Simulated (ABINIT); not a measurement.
# Selenium (P3_121, 3 atoms a cell): G0W0 with and without spin-orbit coupling, part 2 of 2

Aim: spinor G0W0 for Selenium (P3_121, 3 atoms a cell) beside the scalar-relativistic result.

ABINIT 10.8.3; PBE and many-body steps on it, plane waves. Known limits of the many-body steps: not at the basis limit; screening head approximate; no spin-orbit coupling in some runs; coarse k mesh.

So far. Step 4 (Scalar-relativistic): The gap on the mesh goes from 1.26 eV to 1.88 eV, a correction of +0.62 eV. Step 5 (Empty states on the mesh, 3×3×2 mesh, 238 bands): On this mesh the gap is 1.137 eV.

**7. With spin-orbit coupling**

This step: G0W0 on PBE with spin-orbit coupling, plane waves, norm-conserving pseudopotentials.

File run.abi:

```
acell 3*1.0 Angstrom
rprim 
  4.366199999998 0.000000000000 0.000000000000
  -2.183099999999 3.781240118002 0.000000000000
  0.000000000000 0.000000000000 4.953600000000
ntypat 1
znucl 34
natom 3
typat 1 1 1
xred 
  0.225400000000 0.000000000000 0.333333333333
  0.000000000000 0.225400000000 0.666666666667
  0.774600000000 0.774600000000 -0.000000000000
pp_dirpath "pseudos"
pseudos "Se.upf"
ecut 48
nspinor 2
ngkpt 3 3 2
nshiftk 1
shiftk 0 0 0
kptopt 1
chksymbreak 0
istwfk *1
occopt 1
irdwfk 1
optdriver 4
nband 218
gwcalctyp 0
ecutsigx 48
symsigma 0
nkptgw 2
kptgw 
  0.3333333333 0.3333333333 0.5000000000
  0.0000000000 0.0000000000 0.0000000000
bdgw 
  69 75
  69 76
ecuteps 4.4
irdscr 1
ppmodel 1
indata_prefix "in"
outdata_prefix "out"
tmpdata_prefix "tmp"
```

Launch:

```bash
> OMP_NUM_THREADS=1 mpirun -n 16 abinit run.abi > log
```

Numbers of over 12 decimals in the logs are rounded to 6 here.

What it wrote:

```text
.Version 10.8.3 of ABINIT. v10.8.2 released Aug 2026.

 Symmetries : space group P3_1 2 1 (#152); Bravais hP (primitive hexag.)
[... echo of the input left out ...]
== DATASET  1 ==================================================================
-   mpi_nproc: 16, omp_nthreads: 1 (-1 if OMP is not activated)

--- !DatasetInfo
iteration_state: {dtset: 1, }
dimensions: {natom: 3, nkpt: 6, mband: 218, nsppol: 1, nspinor: 2, nspden: 1, mpw: 8799, }
cutoff_energies: {ecut:  48.0, pawecutdg:  -1.0, }
electrons: {nelect:   7.20000000E+01, charge:   0.00000000E+00, occopt:   1.00000000E+00, tsmear:   1.00000000E-02, }

 SIGMA: Calculation of the GW corrections

 Based on a program developped by R.W. Godby, V. Olevano, G. Onida, and L. Reining.
 Incorporated in ABINIT by V. Olevano, G.-M. Rignanese, and M. Torrent.
.Using double precision arithmetic ; gwpc =  8

[... cell and pseudopotentials left out ...]
--------------------------------------------------------------------------------

 ==== K-mesh for the wavefunctions ====
 Number of points in the irreducible wedge :     6
[... list of points left out ...]
 Together with  6 symmetry operations and time-reversal symmetry
 yields    18 points in the full Brillouin Zone.

 ==== Q-mesh for screening function ====
 Number of points in the irreducible wedge :     6
[... list of points left out ...]
 Together with  6 symmetry operations and time-reversal symmetry
 yields    18 points in the full Brillouin Zone.

 vcoul_init : cutoff-mode = AUXILIARY_FUNCTION
 q-points for optical limit:   1
     1)      0.000010    0.000020    0.000030
 setmesh: FFT mesh size selected  =    45x   45x   60
          total number of points  =       121500

 Number of electrons calculated from density =   72.0000; Expected =   72.0000
[...]
number of omega for Sigma on real axis              0
 max omega for Sigma on real axis  [eV]           0.00
 zcut for avoiding poles [eV]                     0.10

 EPSILON^-1 parameters (SCR file):
 dimension of the eps^-1 matrix on file            237
 dimension of the eps^-1 matrix used               237
 number of plane-waves for wavefunctions          8795
 number of bands                                   218
 number of q-points in IBZ                           6
 number of frequencies                               2
 number of real frequencies                          1
 number of imag frequencies                          1

 matrix elements of self-energy operator (all in [eV])

 Perturbative Calculation

--- !SelfEnergy_ee
iteration_state: {dtset: 1, }
kpoint     : [   0.333,    0.333,    0.500, ]
spin       : 1
KS_gap     :    1.137
QP_gap     :    1.752
Delta_QP_KS:    0.615
data: !SigmaeeData |
     Band     E0 <VxcDFT>   SigX SigC(E0)      Z dSigC/dE  Sig(E)    E-E0       E
       69   3.985 -14.657 -16.671   2.009   0.787  -0.271 -14.661  -0.004   3.981
       70   3.985 -14.657 -16.673   2.010   0.787  -0.271 -14.661  -0.004   3.981
       71   4.166 -14.621 -16.473   1.864   0.788  -0.269 -14.611   0.009   4.176
[...]
--- !SelfEnergy_ee
iteration_state: {dtset: 1, }
kpoint     : [   0.000,    0.000,    0.000, ]
spin       : 1
KS_gap     :    2.238
QP_gap     :    3.005
Delta_QP_KS:    0.767
data: !SigmaeeData |
     Band     E0 <VxcDFT>   SigX SigC(E0)      Z dSigC/dE  Sig(E)    E-E0       E
[...]
75   6.241 -14.127  -9.696  -3.563   0.789  -0.267 -13.442   0.685   6.926
       76   6.241 -14.127  -9.700  -3.559   0.790  -0.267 -13.442   0.685   6.926

== END DATASET(S) ==============================================================
================================================================================

 -outvars: echo values of variables after computation  --------
           etotal      0.0000000000E+00
            nband         218
             nkpt           6
          spgroup         152
 [... the other variables as echoed above ...]

 Calculation completed.
```

The job ended after 36 s (16 MPI ranks of Arm Neoverse V2, shared host; peak memory 5.3 GiB; 9.6 min of CPU time).

This step gave:

```yaml
g0w0_gap_on_the_points_computed: 1.752 eV
starting_gap_on_the_mesh: 1.137 eV
k_of_the_valence_top: 0.3333, 0.3333, 0.5
k_of_the_conduction_bottom: 0.3333, 0.3333, 0.5
z_at_the_valence_top: 0.788
z_at_the_conduction_bottom: 0.792
least_direct_g0w0_gap_on_the_computed_points: 1.752 eV
```

Against G0W0 in ABINIT (3×3×2 mesh, 109 bands, screening to 119.7 eV, Godby-Needs plasmon pole), the gap moves by −0.131 eV.

**8. Side by side**

Times are wall times on 16 MPI ranks of Arm Neoverse V2, shared host, good to a factor of about two. A run's time includes the screening step that it read.

| run | mesh | bands | screening cutoff (eV) | DFT gap (eV) | gap on the mesh (eV) | direct (eV) | ε∞ used | time |
| --- | --- | --- | --- | --- | --- | --- | --- | --- |
| scalar-relativistic | 3×3×2 | 109 | 119.7 | 1.261 | 1.883 | 1.883 | 19.32 | 17 s |
| with spin-orbit coupling | 3×3×2 | 218 | 119.7 | 1.137 | 1.752 | 1.752 | 19.94 | 2.7 min |

**9. What came out**

```json
{"scalar-relativistic": "1.883 eV", "with spin-orbit coupling": "1.752 eV", "known limits": "not at the basis limit; screening head approximate; no spin-orbit coupling in some runs; coarse k mesh"}
```

**Reading.** With spin-orbit coupling: −0.131 eV against scalar-relativistic, −0.124 eV of it in the start. Against experiment, by with spin-orbit coupling: the gap of 1.75 eV lies +0.07 eV from the measured 1.68 eV (electronic, 78 K, 2023); the gap of 1.75 eV lies −0.20 eV from the measured 1.95 ± 0.04 eV (optical, 2017). An exciton line or allowed optical edge lies below the quasiparticle gap by the binding energy; a forbidden edge can push the onset above it. These are gaps on the mesh, at modest bands and cutoff. The calculation has static nuclei and no excitons; a measured gap holds zero-point and thermal motion, which mostly lowers it. Bands and cutoff are finite, so the gap is not at the basis limit. The miss can reach some tenths of an eV and take either sign; the mesh is an error of its own. In the G0W0 runs levels were corrected at 2 k points alone, so a gap called «on the mesh» is the least over those, and an edge elsewhere would be missed. The 3×3×2 mesh is coarse for this cell, which bears on the long-range parts of exchange and screening. The long-wavelength limit of the screening leaves out the non-local commutator, which shifts ε∞.

[Paths, hosts, dates, memory and timing lines, banners, echoed tables and standing remarks are left out of the program output.]

[Logs are printed without paths, hosts, clocks, repeated set-up lines and the standing remarks that a program may print on its own settings, such as how far it seeks lower states.]

[Runs of the session that timed out or met a known fault of the program may be left out.]

[Hosts, paths, dates, database ids (printed as entryN), source tags and the programs' standing remarks are cut or masked in the printed files.]

[G0W0 gaps are taken among the corrected bands and points alone; a level outside them can change the order at an edge.]

[Where the unnamed code stands beside ABINIT at settings called matched, ABINIT's density can come from a denser mesh and the files from another edition; pairs whose starting gaps differed by over 0.03 eV were left out, so agreement reads better than it is.]
